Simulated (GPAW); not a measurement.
# Optical response of FeS2 (Marcasite)

Aim: the dielectric function of FeS2 (Marcasite), and the optical constants that follow from it. The cell comes from an older database entry, whose edges can differ from later determinations, mostly by under a per cent.

Method: DFT, LDA, plane-wave PAW (GPAW data sets), scalar-relativistic, RPA, optical limit, in GPAW 26.7.0.

The database entry behind the starting cell differs from later determinations by our own check (an axis about 0.6 % short against later determinations), so it need not match the best structure at ambient conditions.

### 1. The structure

The structure is orthorhombic, space group Pnnm (No. 58). The conventional cell has a = 4.440 Å, b = 5.390 Å, c = 3.370 Å, α = 90.00°, β = 90.00°, γ = 90.00°. Fe has 6 S at 2.21 to 2.24 Å nearest. Nearest to S lie 3 Fe at 2.21 to 2.24 Å and 1 S at 2.25 Å. Farther neighbours and most contacts between anions are not listed.

### 2. Ground state

The self-consistent density comes first; it also tells whether there is a gap, which decides the occupations and the need for a Drude term.

This step: DFT, LDA, plane-wave PAW (GPAW data sets), scalar-relativistic, ground state (GPAW 26.7.0).

gs.py reads:

```python
from ase import Atoms
from ase.dft.bandgap import bandgap
from gpaw import GPAW, PW, FermiDirac

atoms = Atoms(['Fe', 'Fe', 'S', 'S', 'S', 'S'],
              cell=[[4.440000000000, 0.000000000000, 0.000000000000],
                    [0.000000000000, 5.390000000000, 0.000000000000],
                    [0.000000000000, 0.000000000000, 3.370000000000]],
              scaled_positions=[[0.500000000000, 0.500000000000, 0.500000000000],
                                [0.000000000000, 0.000000000000, 0.000000000000],
                                [0.703000000000, 0.125000000000, 0.500000000000],
                                [0.797000000000, 0.625000000000, 0.000000000000],
                                [0.297000000000, 0.875000000000, 0.500000000000],
                                [0.203000000000, 0.375000000000, 0.000000000000]],
              pbc=[True, True, True])
atoms.set_initial_magnetic_moments([3.0, 3.0, 0.0, 0.0, 0.0, 0.0])
atoms.calc = GPAW(mode=PW(400), xc='LDA', kpts={'size': (5, 4, 7), 'gamma': True},
                  occupations=FermiDirac(0.05), maxiter=150, txt='gs.txt')
print('energy (eV)', atoms.get_potential_energy())
print('Fermi level (eV)', atoms.calc.get_fermi_level())
print('valence electrons', atoms.calc.get_number_of_electrons())
print('gap (eV)', bandgap(atoms.calc, output=None)[0])
print('direct gap (eV)', bandgap(atoms.calc, direct=True, output=None)[0])
print('moments', atoms.get_magnetic_moments().round(3).tolist())
atoms.calc.write('gs.gpw')
```

Started as:

```console
OMP_NUM_THREADS=1 python gs.py
```

Numbers of over 12 decimals in the logs are rounded to 6 here.

The program printed:

```text
__  _  _
 | _ |_)|_||  |
 |__||  | ||/\| - 26.7.0

Versions:
  Python: 3.12.14
  ASE:    3.29.0
  Numpy:  2.5.5
  Scipy:  1.18.1
  Libxc:  7.0.0

Input parameters:
  mode=PW(ecut=400.0),
  kpts=MonkhorstPack(size=(5, 4, 7), gamma=True),
  maxiter=150,
  occupations=Occupations(name='fermi-dirac', width=0.05, fixmagmom=False),
  xc=XC(name='LDA')

Diagonalizing LCAO Hamiltonian
Converting LCAO to pw mode
    .----------.
   /|          |
  / |  S       |
 *  |   Fe     |
 |  .----------.
 | /     S  S /
 |/ S        /
 Fe---------*

Atoms  # Å, Bohr magnetons
|   | symbol |        x |        y |        z |    initial magnetic moments |
| 0 |     Fe | 2.220000 | 2.695000 | 1.685000 | ( 0.0000,  0.0000,  3.0000) |
| 1 |     Fe | 0.000000 | 0.000000 | 0.000000 | ( 0.0000,  0.0000,  3.0000) |
| 2 |      S | 3.121320 | 0.673750 | 1.685000 | ( 0.0000,  0.0000,  0.0000) |
| 3 |      S | 3.538680 | 3.368750 | 0.000000 | ( 0.0000,  0.0000,  0.0000) |
| 4 |      S | 1.318680 | 4.716250 | 1.685000 | ( 0.0000,  0.0000,  0.0000) |
| 5 |      S | 0.901320 | 2.021250 | 0.000000 | ( 0.0000,  0.0000,  0.0000) |

Unit cell  # Å
| periodic |        x |        y |        z |  lengths |    angles |
|      yes | 4.440000 | 0.000000 | 0.000000 | 4.440000 | 90.000000 |
|      yes | 0.000000 | 5.390000 | 0.000000 | 5.390000 | 90.000000 |
|      yes | 0.000000 | 0.000000 | 3.370000 | 3.370000 | 90.000000 |

Number of symmetries: 4
Symmetry operations  # r_c * U_cc + t_c -> r_c
|   | kind |            matrix            |
| 0 |  E   |  1, 0, 0,  0, 1, 0,  0, 0, 1 |
| 1 |  σ   |  1, 0, 0,  0, 1, 0,  0, 0,-1 |
| 2 |  C2  | -1, 0, 0,  0,-1, 0,  0, 0, 1 |
| 3 |  i   | -1, 0, 0,  0,-1, 0,  0, 0,-1 |

BZ-sampling:
  Number of BZ points: 140
  Number of IBZ points: 44

  Monkhorst-Pack size: [5, 4, 7]
  Monkhorst-Pack shift: [0.0, 0.125, 0.0]

K-points  # in reciprocal-cell coordinates
|     |                                coordinates |     weight |
|   0 | (  0.00000000,   0.00000000,   0.00000000) | 0.00714286 |
|   1 | (  0.00000000,   0.00000000,   0.14285714) | 0.01428571 |
|   2 | (  0.00000000,   0.00000000,   0.28571429) | 0.01428571 |
|   3 | (  0.00000000,   0.00000000,   0.42857143) | 0.01428571 |
|   4 | (  0.00000000,   0.25000000,   0.00000000) | 0.01428571 |
|   5 | (  0.00000000,   0.25000000,   0.14285714) | 0.02857143 |
|   6 | (  0.00000000,   0.25000000,   0.28571429) | 0.02857143 |
|   7 | (  0.00000000,   0.25000000,   0.42857143) | 0.02857143 |
|   8 | (  0.00000000,   0.50000000,   0.00000000) | 0.00714286 |
|   9 | (  0.00000000,   0.50000000,   0.14285714) | 0.01428571 |
| ... |                                            |            |
|  43 | (  0.40000000,   0.50000000,   0.42857143) | 0.02857143 |

Plane wave coefficients: 1488
Cutoff: 400.0 eV

Spin-components: 2 (collinear spins)
Bands:           32
Projectors:      32
Spin-degeneracy: 1
Datatype:        complex128

Parallelization:
  kpt:    1
  domain: 1
  band:   1

Density:
  Valence electrons: 40.0
  Components: 2
  Grid points: [21 25 16]
  Charge: 0.0  # |e|

Potential:
  Grid points: [21 25 16]

species:
  Fe:
    name:    Iron
    id:
    Z:       26.0
    valence: 8
    core:    18
    charge:  0.0  # [|e|]
    compensation charges:
      type: gauss
      rc: 0.33  # [Å]
      lmax: 2
    cutoffs:
      filter: 2.06  # [Å]
      core: 2.67  # [Å]
    projectors
    | kind |    occ | energy [eV] | rcut [Å] |
    |   4s |  2.000 |      -5.481 |    1.164 |
    |   4p |  0.000 |      -1.431 |    1.058 |
    |   3d |  6.000 |      -7.753 |    1.058 |
    |    s |        |      21.730 |    1.164 |
    |    p |        |      25.780 |    1.058 |
    |    d |        |      19.459 |    1.058 |

    Using partial waves for Fe as LCAO basis

  S:
    name:    Sulfur
    id:
    Z:       16.0
    valence: 6
    core:    10
    charge:  0.0  # [|e|]
    compensation charges:
      type: gauss
      rc: 0.24  # [Å]
      lmax: 2
    cutoffs:
      filter: 1.77  # [Å]
      core: 1.66  # [Å]
    projectors
    | kind |    occ | energy [eV] | rcut [Å] |
    |   3s |  2.000 |     -17.278 |    0.974 |
    |   3p |  4.000 |      -7.106 |    0.979 |
    |    s |        |       9.933 |    0.974 |
    |    p |        |      20.105 |    0.979 |
    |    d |        |       0.000 |    0.900 |

    Using partial waves for S as LCAO basis

Reference energy: -112414.214515  # eV

eigensolver:
  PPCG
  Converge bands: occupied
  niter=2

density mixing:
  MSR1-Mixer
  Pratt-step length: 0.05
  Maximum mixing coefficient: 0.75
  Old densities: 10
  SVD Regularization: 0.005
  Good broyden scale: 1.0
  Trust region scale: 1.0
  Backstep threshold: 4.0
  History deletion threshold: 6.0
  Fourier metric: weight=20.0, sigma=0.015

occupation numbers:
  Fermi-Dirac:
    width: 0.0500  # eV

poisson solver:
  ecut: 3200.0  # eV

xc functional:
  name: None

convergence criteria:
- Maximum [total energy] change in last 3 cyles: 0.0005 eV / valence electron
- Maximum integral of absolute [dens]ity change: 0.0001 electrons / valence electron
- Maximum integral of absolute [eigenst]ate change: 4e-08 eV^2 / valence electron
maximum number of iterations: 150

SCF iterations
|iter     |      energy | eigst |  dens |  magmom |
|iter:   1||  -42.903908 | +0.77 |       |  +6.0039|
|iter:   2||  -42.208250 | -0.77 | -0.61 |  +5.7653|
|iter:   3||  -42.253004 | -1.72 | -0.69 |  +4.2679|
|iter:   4||  -42.910118 | -1.63 | -0.84 |  +1.7757|
|iter:   5||  -46.032891 | -1.10 | -1.25 |  -0.2715|
|iter:   6||  -43.904372 | -0.81 | -0.84 |  -0.3398|
|iter:   7||  -43.420208 | -1.86 | -1.14 |  +0.1644|
|iter:   8||  -43.639640 | -1.84 | -1.54 |  -0.1626|
|iter:   9||  -43.390937 | -2.20 | -1.42 |  -0.2364|
|iter:  10||  -43.391482 | -3.19 | -1.89 |  -0.1294|
|iter:  11||  -43.392765c| -4.04 | -2.24 |  -0.0467|
|iter:  12||  -43.392912c| -4.58 | -2.64 |  -0.0178|
|iter:  13||  -43.392930c| -5.10 | -3.11 |  -0.0111|
|iter:  14||  -43.392909c| -5.56 | -3.20 |  -0.0003|
|iter:  15||  -43.392910c| -6.78 | -3.91 |  -0.0001|
|iter:  16||  -43.392909c| -7.12 | -4.16c|  +0.0003|
|iter:  17||  -43.392909c| -7.69c| -4.62c|  -0.0000|

Converged in 17 steps
SCF loop duration: 93.103 s (5.477 s/step)
Energy contributions relative to reference atoms: (reference = -112414.214515)

Energy contributions:
  Kinetic:          21.375471
  Coulomb:         -16.774395
  Zero:              0.556373
  External:          0.000000
  Xc:              -48.550331
  Entropy:          -0.000054
  Spinorbit:         0.000000
  ----------------------------
  Free energy:     -43.392936
  Extrapolated:    -43.392909

dipole moment: (-10.941143, -13.282154, -29.870378)  # |e|*Ang

Total magnetic moment: (0.000000, 0.000000, -0.000022)

Local magnetic moments
|        x |        y |         z |
| 0.000000 | 0.000000 |  0.000113 |  # Fe   0
| 0.000000 | 0.000000 | -0.000130 |  # Fe   1
| 0.000000 | 0.000000 |  0.000016 |  # S    2
| 0.000000 | 0.000000 |  0.000003 |  # S    3
| 0.000000 | 0.000000 |  0.000016 |  # S    4
| 0.000000 | 0.000000 |  0.000003 |  # S    5

Fermi level: 9.822
Eigenvalues  # (at kpt = [0.000, 0.000, 0.000])
| band index |      eig [eV] | occ [0-1] |      eig [eV] | occ [0-1] |
|          0 |        -7.397 |     1.000 |        -7.397 |     1.000 |
|        ... |               |           |               |           |
|         12 |         5.936 |     1.000 |         5.936 |     1.000 |
|         13 |         7.916 |     1.000 |         7.916 |     1.000 |
|         14 |         7.993 |     1.000 |         7.993 |     1.000 |
|         15 |         8.196 |     1.000 |         8.196 |     1.000 |
|         16 |         8.384 |     1.000 |         8.384 |     1.000 |
|         17 |         8.565 |     1.000 |         8.565 |     1.000 |
|         18 |         8.595 |     1.000 |         8.595 |     1.000 |
|         19 |         8.836 |     1.000 |         8.836 |     1.000 |
|         20 |        10.545 |     0.000 |        10.545 |     0.000 |
|         21 |        10.767 |     0.000 |        10.767 |     0.000 |
|         22 |        12.069 |     0.000 |        12.069 |     0.000 |
|         23 |        12.444 |     0.000 |        12.444 |     0.000 |
|         24 |        12.722 |     0.000 |        12.722 |     0.000 |
|         25 |        13.130 |     0.000 |        13.130 |     0.000 |
|         26 |        14.616 |     0.000 |        14.616 |     0.000 |
|         27 |        15.005 |     0.000 |        15.005 |     0.000 |
|        ... |               |           |               |           |
|         31 |        18.294 |     0.000 |        18.293 |     0.000 |

Gap: 0.723 eV
Transition (v -> c):
  (s=0, k=32, n=19, [0.40, 0.00, 0.00]) -> (s=0, k=11, n=20, [0.00, 0.50, 0.43])
Direct/indirect transitions are different
Direct gap: 1.017 eV
Transition at: (s=1, k=33, n=19, [0.40, 0.00, 0.14])

--- standard output ---
energy (eV) -43.392909
Fermi level (eV) 9.822350
valence electrons 40.0
gap (eV) 0.723056
direct gap (eV) 1.016923
moments [0.0, -0.0, 0.0, 0.0, 0.0, 0.0]
```

Elapsed: 98 s, on 1 thread of Arm Neoverse V2, shared host; peak memory 0.23 GiB.

This step gave:

```
energy                 : -43.39 eV
Fermi energy           : 9.822 eV
gap on the k-mesh      : 0.7231 eV
direct gap on the mesh : 1.017 eV
electrons              : 40
```

There is a gap, 0.72 eV on this mesh (points off the mesh can give less), so no carriers' term is needed.

### 3. Bands for the response

At the fixed density, many empty bands are solved on the mesh of the response, since the spectrum sums over them.

This step: DFT, LDA, plane-wave PAW (GPAW data sets), scalar-relativistic, bands at fixed density (GPAW 26.7.0).

nscf.py reads:

```python
from ase.dft.bandgap import bandgap
from gpaw import GPAW, FermiDirac

calc = GPAW('gs.gpw').fixed_density(kpts={'size': (6, 6, 8), 'gamma': True}, nbands=54, convergence={'bands': 48},
                                    occupations=FermiDirac(0.001), txt='nscf.txt')
print('gap (eV)', bandgap(calc, output=None)[0])
print('direct gap (eV)', bandgap(calc, direct=True, output=None)[0])
print('top band over the Fermi level (eV)', min(calc.get_eigenvalues(kpt=k)[47] for k in range(len(calc.get_ibz_k_points()))) - calc.get_fermi_level())
calc.write('full.gpw', mode='all')
```

Started as:

```console
OMP_NUM_THREADS=1 python nscf.py
```

The program printed:

```text
Diagonalizing LCAO Hamiltonian
Converting LCAO to pw mode
convergence criteria:
- Maximum integral of absolute [eigenst]ate change: 4e-08 eV^2 / valence electron
maximum number of iterations: 150

SCF iterations
|iter     |      energy | eigst |  dens |  magmom |
|iter:   1||             | +2.99 |       |  -0.0000|
|iter:   2||             | +2.09 |       |  -0.0000|
|iter:   3||             | +1.37 |       |  -0.0000|
|iter:   4||             | +1.20 |       |  -0.0000|
|iter:   5||             | +0.97 |       |  -0.0000|
|iter:   6||             | +0.53 |       |  -0.0000|
|iter:   7||             | -0.11 |       |  -0.0000|
|iter:   8||             | -1.15 |       |  -0.0000|
|iter:   9||             | -2.02 |       |  -0.0000|
|iter:  10||             | -2.72 |       |  -0.0000|
|iter:  11||             | -3.26 |       |  -0.0000|
|iter:  12||             | -3.79 |       |  -0.0000|
|iter:  13||             | -4.30 |       |  -0.0000|
|iter:  14||             | -4.82 |       |  -0.0000|
|iter:  15||             | -5.33 |       |  -0.0000|
|iter:  16||             | -5.84 |       |  -0.0000|
|iter:  17||             | -6.33 |       |  -0.0000|
|iter:  18||             | -6.82 |       |  -0.0000|
|iter:  19||             | -7.16 |       |  -0.0000|
|iter:  20||             | -7.42c|       |  -0.0000|
SCF steps: 20
  __  _  _
 | _ |_)|_||  |
 |__||  | ||/\| - 26.7.0

Versions:
  Python: 3.12.14
  ASE:    3.29.0
  Numpy:  2.5.5
  Scipy:  1.18.1
  Libxc:  7.0.0

Input parameters:
  mode=PW(ecut=400.0),
  convergence={'bands': 48},
  gpts=array([21, 25, 16]),
  kpts=MonkhorstPack(size=(6, 6, 8), gamma=True),
  maxiter=150,
  nbands=54,
  occupations=Occupations(name='fermi-dirac', width=0.001, fixmagmom=False),
  parallel={},
  xc=XC(name='LDA')

--- standard output ---
gap (eV) 0.752935
direct gap (eV) 1.062570
top band over the Fermi level (eV) 12.926960
```

The job ended after 6.8 min (1 thread; peak memory 0.47 GiB).

Numbers from this step:

```
gap on the k-mesh      : 0.7529 eV
direct gap on the mesh : 1.063 eV
```

(Part 1 of 2 ends here.)

[Machine, clock and banner lines and Python warnings are left out of the logs.]

[Logs are printed without paths, hosts, clocks, repeated set-up lines and the standing remarks that a program may print on its own settings, such as how far it seeks lower states.]

[Hosts, paths, dates, database ids (printed as entryN), source tags and the programs' standing remarks are cut or masked in the printed files.]
